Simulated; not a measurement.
# AlN (P6_3mc): V_N, q = 0

Wanted: the geometry of V_N at charge 0 in AlN (P6_3mc), and the states that it brings. We take a cell of 128 host atoms with 1 N taken out.

Program: an electronic-structure code. Level of theory: plane-wave PAW DFT, PBEsol and HSE06; relaxation and single points of a defect supercell. Results are calculated unless marked as measured.

Report form: the programs' logs are mostly left out.

## (1) The structure

The cell holds 127 atoms: 64 Al and 63 N. Its edges and angles: a = 14.686 Å, b = 14.686 Å, c = 11.753 Å, α = 125.1°, β = 125.1°, γ = 94.5°. It derives from AlN (space group P6_3mc). Nearest the centre at fractional (0.554, 0.637, 0.750): Al117 at 1.89 Å, Al102 at 1.89 Å, Al55 at 1.89 Å, Al51 at 1.90 Å, N126 at 3.07 Å, N94 at 3.07 Å, N124 at 3.07 Å, N112 at 3.07 Å.

Screening for the image-charge correction: ε∞ = (4.49, 4.49, 4.72), ε0 = (8.15, 8.15, 9.65), computed on the host (DFPT, PBEsol, on the r2SCAN cell), and a cell off the functional's own equilibrium shifts the ionic part.

The cell's shortest repeat is 11.8 Å.

Spin is on, and the cell's moment is fixed at 1 μB.

## (2) Relaxation, PBEsol

Random displacements of about 0.04 Å break the site symmetry at the start, so that the relaxation can reach a distorted minimum if there is one. Forces are taken at one point at (¼, ¼, ¼). The electron count is odd, so at least one spin is unpaired; this run locks the moment at 1 μB.

q0_M1.relax/input.yaml reads:

```yaml
crystal:
  lattice:
    - [-4.670411, 2.69646299, 4.98367666]
    - [4.670411, -2.69646299, 4.98367666]
    - [1.55680363, 2.69646305, -4.98367666]
  atoms:
    - { symbol: Al, position: [0.416184, 0.08285, 0.0] }
    - { symbol: Al, position: [0.416184, 0.58285, 0.5] }
    - { symbol: Al, position: [0.916184, 0.08285, 0.5] }
    - { symbol: Al, position: [0.916184, 0.58285, 0.0] }
    - { symbol: Al, position: [0.33285, 0.166184, 0.5] }
    - { symbol: Al, position: [0.33285, 0.666184, 0.0] }
    - { symbol: Al, position: [0.83285, 0.166184, 0.0] }
    - { symbol: Al, position: [0.83285, 0.666184, 0.5] }
    - { symbol: "N", position: [0.10715, 0.273816, 0.5] }
    - { symbol: "N", position: [0.10715, 0.773816, 0.0] }
    - { symbol: "N", position: [0.60715, 0.273816, 0.0] }
    - { symbol: "N", position: [0.60715, 0.773816, 0.5] }
    - { symbol: "N", position: [0.023816, 0.35715, 0.0] }
    - { symbol: "N", position: [0.023816, 0.85715, 0.5] }
    - { symbol: "N", position: [0.523816, 0.35715, 0.5] }
    - { symbol: "N", position: [0.523816, 0.85715, 0.0] }
  supercell: [2, 2, 2]
  defects: [{ vacancy: 120 }]
basis:
  ecutwfc: 420
  xc_grid: 2
hamiltonian:
  xc: pbesol
  pseudopotentials: { kind: paw, paw: { folder: soft_1 }, xc_functional: pbe }
kpoints:
  mp_grid: { grid: [1, 1, 1], shift: [0.25, 0.25, 0.25] }
magnetization:
  spin_polarized: true
  initial_magnetization: 1
  spin_locking: { lock_magnetization: hard }
scf:
  occupations: { method: fixed }
  max_iter: 60
output:
  forces: true
  charged_corrections:
    epsilon: [4.49, 4.49, 4.72]
    static_epsilon: [8.15, 8.15, 9.65]
    defect_position: [0.553575, 0.636908, 0.75]
relax:
  f_tol: 0.02
  max_steps: 60
  random_displacement: { amplitude: 0.04, seed: 7695 }
checkpoint:
  write: "../q0_M1.relax.run"
  compress: false
  write_wavefunctions: true
  write_every: 100000
```

Started as:

```console
dft run input.yaml --threads 8 --pin off --max-ram 18841MiB --backend cpu --events-out ev --progress --plain --runs-dir out
```

Wall time 6.7 min (8 threads of Arm Neoverse V1, shared host); peak memory 5.5 GiB; 52 min of CPU time.

The steps of the relaxation:

```csv
step,energy less that of the first step (eV),largest force component (eV/Å)
1,0.0000,1.3668
2,-1.5571,0.9127
3,-2.1734,0.1113
4,-2.1307,0.3684
5,-2.1864,0.0888
6,-2.1636,0.3559
7,-2.1937,0.0592
8,-2.1992,0.0787
9,-2.2032,0.0493
10,-2.1942,0.1488
11,-2.2053,0.0316
12,-2.2037,0.0624
13,-2.2057,0.0072
```

Relaxation steps 4, 6, 10, 12 were tried and not accepted.

The atoms that moved most (Å, from the sites as typed, ahead of the random displacement, the mean shift of all atoms taken out):

| atom | dx | dy | dz | length |
| --- | --- | --- | --- | --- |
| Al117 | 0.061 | 0.072 | 0.061 | 0.112 |
| Al102 | -0.104 | 0.016 | 0.009 | 0.106 |
| Al51 | 0.034 | -0.092 | 0.005 | 0.099 |
| Al55 | 0.030 | 0.016 | -0.090 | 0.096 |
| N32 | 0.000 | -0.063 | -0.059 | 0.086 |
| N124 | 0.000 | 0.033 | -0.064 | 0.071 |
| N90 | 0.062 | 0.023 | 0.025 | 0.070 |
| N126 | -0.031 | 0.024 | 0.055 | 0.067 |

The largest force component ends at 0.0072 eV/Å, within the tolerance of 0.02 eV/Å. The energy fell by 2.21 eV, counted from the randomly displaced start.

The atoms nearest to the centre after the run:

| atom | distance (Å) |
| --- | --- |
| Al102 | 1.815 |
| Al55 | 1.848 |
| Al117 | 1.902 |
| Al51 | 1.903 |
| N124 | 3.000 |
| N94 | 3.017 |
| N106 | 3.057 |
| N90 | 3.057 |
| N109 | 3.058 |
| Al114 | 3.068 |
| N112 | 3.078 |
| N12 | 3.106 |

## (3) Single point on the relaxed structure

The energy is taken again at the zone centre alone, on the same structure.

The sampling is now the zone centre alone.

q0_M1.gamma/input.yaml reads:

```yaml
crystal:
  checkpoint: "../q0_M1.relax.run"
  host: checkpoint
basis:
  ecutwfc: 420
  xc_grid: 2
hamiltonian:
  xc: pbesol
  pseudopotentials: { kind: paw, paw: { folder: soft_1 }, xc_functional: pbe }
kpoints:
  mp_grid: { grid: [1, 1, 1] }
magnetization:
  spin_polarized: true
  initial_magnetization: 1
  spin_locking: { lock_magnetization: hard }
scf:
  occupations: { method: fixed }
  max_iter: 60
output:
  forces: true
  charged_corrections:
    epsilon: [4.49, 4.49, 4.72]
    static_epsilon: [8.15, 8.15, 9.65]
    defect_position: [0.553575, 0.636908, 0.75]
  eigenvalues: true
checkpoint:
  read: "../q0_M1.relax.run"
  write: "../q0_M1.gamma.run"
  compress: false
  write_wavefunctions: false
  write_every: 100000
```

Elapsed: 23 s, on 8 threads; peak memory 3.2 GiB.

Under PBEsol at the zone centre alone the largest force component on this structure is 0.10 eV/Å. Filled and empty levels lie 0.71 eV apart.

The largest moments in the atoms' spheres: N32 0.04, N126 0.03, Al117 0.03, N107 0.03, Al51 0.02, N59 0.02 μB.

## (4) Single point on the relaxed structure

This run also reports how far each state near the gap is spread, and the spin density at the nuclei.

The sampling is now one point at (¼, ¼, ¼).

q0_M1.quarter/input.yaml, as its differences from q0_M1.gamma/input.yaml of step 3:

```diff
@@ -10,3 +10,3 @@
 kpoints:
-  mp_grid: { grid: [1, 1, 1] }
+  mp_grid: { grid: [1, 1, 1], shift: [0.25, 0.25, 0.25] }
 magnetization:
@@ -25,5 +25,11 @@
   eigenvalues: true
+  eigenstates: { localisation: true }
+  populations: true
+  efg: {}
+  write_density: true
+  write_potential: true
+  volumetric_format: npy
 checkpoint:
   read: "../q0_M1.relax.run"
-  write: "../q0_M1.gamma.run"
+  write: "../q0_M1.quarter.run"
   compress: false
```

The job ended after 42 s (8 threads; peak memory 5 GiB; 5.4 min of CPU time).

From eigenstates.tsv, first k-point; energies on the run's zero. The participation number counts the atoms that a state is spread over, of 127; bands count from 0.

```csv
spin,band,energy (eV),occupation,participation,largest share on,share
down,247,6.620,1.00,68.0,N9,0.03
down,248,6.646,1.00,67.4,N105,0.03
down,249,6.686,1.00,55.5,N60,0.03
down,250,6.721,1.00,60.9,N25,0.04
down,251,6.752,1.00,66.8,N73,0.03
down,252,7.304,1.00,14.4,Al102,0.13
down,253,10.871,0.00,12.8,Al117,0.18
down,254,11.032,0.00,15.3,Al51,0.14
down,255,11.139,0.00,12.9,Al55,0.16
down,256,12.156,0.00,111.1,N60,0.02
down,257,12.182,0.00,110.1,N28,0.02
up,248,6.643,1.00,67.5,N105,0.03
up,249,6.683,1.00,55.2,N60,0.03
up,250,6.715,1.00,61.0,N25,0.04
up,251,6.749,1.00,66.6,N73,0.03
up,252,7.082,1.00,17.0,Al102,0.12
up,253,10.172,1.00,11.5,Al117,0.17
up,254,10.923,0.00,14.7,Al102,0.15
up,255,11.010,0.00,13.6,Al55,0.15
up,256,12.141,0.00,112.2,Al117,0.02
up,257,12.162,0.00,112.0,N92,0.02
up,258,12.206,0.00,109.4,Al51,0.02
```

Under PBEsol at one point at (¼, ¼, ¼), the highest filled state is spin up, spread over 12 of 127 atoms, and the lowest empty one, 0.70 eV above it, is spin down, spread over 13 of 127 atoms.

Valence electrons by atom (Löwdin), nearest atoms first, with the excess over far atoms of the same element, which can also hold differences between inequivalent host sites (the log counts sites from 0):

| atom | distance from the centre (Å) | electrons | excess |
| --- | --- | --- | --- |
| Al102 | 1.81 | 2.196 | 0.254 |
| Al55 | 1.85 | 2.191 | 0.248 |
| Al117 | 1.90 | 2.214 | 0.271 |
| Al51 | 1.90 | 2.187 | 0.244 |
| N124 | 3.00 | 5.975 | -0.020 |
| N94 | 3.02 | 5.978 | -0.017 |
| N106 | 3.06 | 5.982 | -0.013 |
| N90 | 3.06 | 5.979 | -0.016 |

The largest moments in the atoms' spheres: N32 0.04, Al117 0.03, N126 0.03, N107 0.02, Al51 0.02, N59 0.02 μB.

Contact couplings A = (2/3) μ0 ge μB gN μN ρs / (2S h), for each element's most abundant magnetic isotope:

```csv
atom,isotope,distance from the centre (Å),contact spin density (e/Å³),A (MHz)
Al117,27Al,1.90,1.69,292.4
Al51,27Al,1.90,0.989,170.9
Al55,27Al,1.85,0.957,165.2
Al102,27Al,1.81,0.330,57.0
Al37,27Al,4.80,0.178,30.8
Al103,27Al,4.82,0.164,28.4
N32,14N,3.16,0.492,23.5
Al22,27Al,4.79,0.129,22.3
N107,14N,3.16,0.370,17.7
N126,14N,3.14,0.358,17.2
```

Spin density in the ab plane at fractional z = 0.750, through the centre, with atoms of Al and N within 0.45 Å of it.

Ten even steps from '0' (-0.003 e/Å³) to '9' (0.056 e/Å³), each cell a mean:
```
00000000000000000000000000000000000000000
00000000000000000000000000000000000000000
00000000000000000000000000000000000000000
00000000000000000000000000000000000000000
00000000000000000000000000000000000000000
00000000000000000000000000000000000000000
00000000000000000112210002220021011100000
00000000000000011245530025641197322110000
00000000000000012589840049951143001100000
00000000000000002479830036410000000000000
00000000000000000011210012100000000000000
00000000000000000000000000000000000000000
00000000000000000000000000000000000000000
00000000000000000000000000000000000000000
00000000000000000000000000000000000000000
00000000000000000000000000000000000000000
00000000000000000000000000000000000000000
00000000000000000000000000000000000000000
00000000000000000000000000000000000000000
00000000000000000000000000000000000000000
00000000000000000000000000000000000000000
00000000000000000000000000000000000000000
00000000000000000000000000000000000000000
00000000000000000000000000000000000000000
```
Columns run along a (14.7 Å), rows up along b (14.7 Å). Atoms in or near the plane, at fractional coordinates: Al at (0.21, 0.29), Al at (0.46, 0.04), Al at (0.17, 0.08), Al at (0.42, 0.33), N at (0.05, 0.14), N at (0.30, 0.39), N at (0.01, 0.43), N at (0.26, 0.18), Al at (0.21, 0.79), Al at (0.45, 0.54), Al at (0.17, 0.58), Al at (0.42, 0.83), N at (0.05, 0.64), N at (0.30, 0.89) and more.

Valence density in the ab plane at fractional z = 0.750, through the centre, with atoms of Al and N within 0.45 Å of it. It is the smooth field of the valence electrons, not physical close to the nuclei.

Ten even steps from '0' (0.0 e/Å³) to '9' (3.4 e/Å³), each cell a mean:
```
43100000000000000001342100000000000000012
99410000000243100014996200000001342100026
54100000002699410012552100000014996200013
00000000001454200000000000000012553100000
00000000000000000000000000000000000000000
00000000000000000000000000000000000000000
00000000024420000000000000000134310000000
13431000159951000000000000000279841000000
38983100135420000000000000000135310000000
24531000000000000000000000000000000000000
00000000000000000000000000000000000000000
00000000000000000000000000000000000000000
43100000000000000002453100000000000000012
99410000000243100014996200000001342100026
54100000002798410012442000000014997200013
00000000001454200000000000000012553100000
00000000000000000000000000000000000000000
00000000000000000000000000000000000000000
00000000024420000000000000000134310000000
13431000159951000000014420000389730000000
38983100135420000000159951000245310000000
24531000000000000000135421000000000000000
00000000000000000000000000000000000000000
00000000000000000000000000000000000000000
```
Columns run along a (14.7 Å), rows up along b (14.7 Å). Atoms in or near the plane, at fractional coordinates: Al at (0.21, 0.29), Al at (0.46, 0.04), Al at (0.17, 0.08), Al at (0.42, 0.33), N at (0.05, 0.14), N at (0.30, 0.39), N at (0.01, 0.43), N at (0.26, 0.18), Al at (0.21, 0.79), Al at (0.45, 0.54), Al at (0.17, 0.58), Al at (0.42, 0.83), N at (0.05, 0.64), N at (0.30, 0.89) and more.

Electrostatic potential energy in the ab plane at fractional z = 0.750, through the centre, with atoms of Al and N within 0.45 Å of it. With pseudopotentials it is smooth inside the atoms' cores, unlike the true potential.

Ten even steps from '0' (-36 eV) to '9' (12 eV), each cell a mean:
```
56899999999999999877557999999999999998776
00599999999756899995002899999999657999982
45899999998200587776447999999995002777775
99999987677545768976899999987776446679967
99999967996799867866899999868976898768767
99999866876899987789999999867877999887789
99999988775579999999999999987765689999999
97569999840048999999999999999720059999999
71016777764589999999999998766754689999999
75467699768999998766789986799679999998767
68997688679999997799679986677689999986798
68999877899999997677689998888999999986787
56899999999999999887546999999999999998776
00599999999756899995002899999999657999982
45899999998200587677557999999995002777775
99999987677545768976899999987676446679967
99999967996799867866899999868976898768767
99999866876899987789999999867867999887789
99999988775579999999999999987765699999999
97569999840048999999986579999710179999999
71016877764589999999830038777754699999999
75467689768999999766764576798689999998767
68997688679999997689778986787689999986798
68999877899999997688679998778899999986787
```
Columns run along a (14.7 Å; values clipped at the 3rd and 97th percentile), rows up along b (14.7 Å). Atoms in or near the plane, at fractional coordinates: Al at (0.21, 0.29), Al at (0.46, 0.04), Al at (0.17, 0.08), Al at (0.42, 0.33), N at (0.05, 0.14), N at (0.30, 0.39), N at (0.01, 0.43), N at (0.26, 0.18), Al at (0.21, 0.79), Al at (0.45, 0.54), Al at (0.17, 0.58), Al at (0.42, 0.83), N at (0.05, 0.64), N at (0.30, 0.89) and more.

## (5) Single point

The relaxed structure is kept and the sampling changed to a 2×2×2 shifted mesh.

The sampling is now a 2×2×2 shifted mesh.

q0_M1.mesh/input.yaml reads:

```yaml
crystal:
  checkpoint: "../q0_M1.relax.run"
  host: checkpoint
basis:
  ecutwfc: 420
  xc_grid: 2
hamiltonian:
  xc: pbesol
  pseudopotentials: { kind: paw, paw: { folder: soft_1 }, xc_functional: pbe }
kpoints:
  mp_grid: { grid: [2, 2, 2], shift: [0.5, 0.5, 0.5] }
magnetization:
  spin_polarized: true
  initial_magnetization: 1
  spin_locking: { lock_magnetization: hard }
scf:
  occupations: { method: fixed }
  max_iter: 60
output:
  forces: true
  charged_corrections:
    epsilon: [4.49, 4.49, 4.72]
    static_epsilon: [8.15, 8.15, 9.65]
    defect_position: [0.553575, 0.636908, 0.75]
  eigenvalues: true
checkpoint:
  read: "../q0_M1.relax.run"
  write: "../q0_M1.mesh.run"
  compress: false
  write_wavefunctions: false
  write_every: 100000
```

Run time: 4.1 min. Hardware: 8 threads; peak memory 16 GiB.

Under PBEsol at a 2×2×2 shifted mesh the largest force component on this structure is 0.10 eV/Å, so it isn't at rest in these settings. Filled and empty levels lie 0.61 eV apart.

The largest moments in the atoms' spheres: N32 0.04, Al117 0.03, N126 0.03, N107 0.03, Al51 0.02, N59 0.02 μB.

(Continued in part 2 of 2.)

[Logs are printed without paths, hosts, clocks, repeated set-up lines and the standing remarks that a program may print on its own settings, such as how far it seeks lower states.]

[Hosts, paths, dates, database ids (printed as entryN), source tags and the programs' standing remarks are cut or masked in the printed files.]

[A defect's name tells the site on which it was built; relaxed atoms can leave that site.]

[For some hosts the program warned that the k-mesh of the response run may be too coarse for force constants and the static dielectric constant; such warnings are not shown here.]
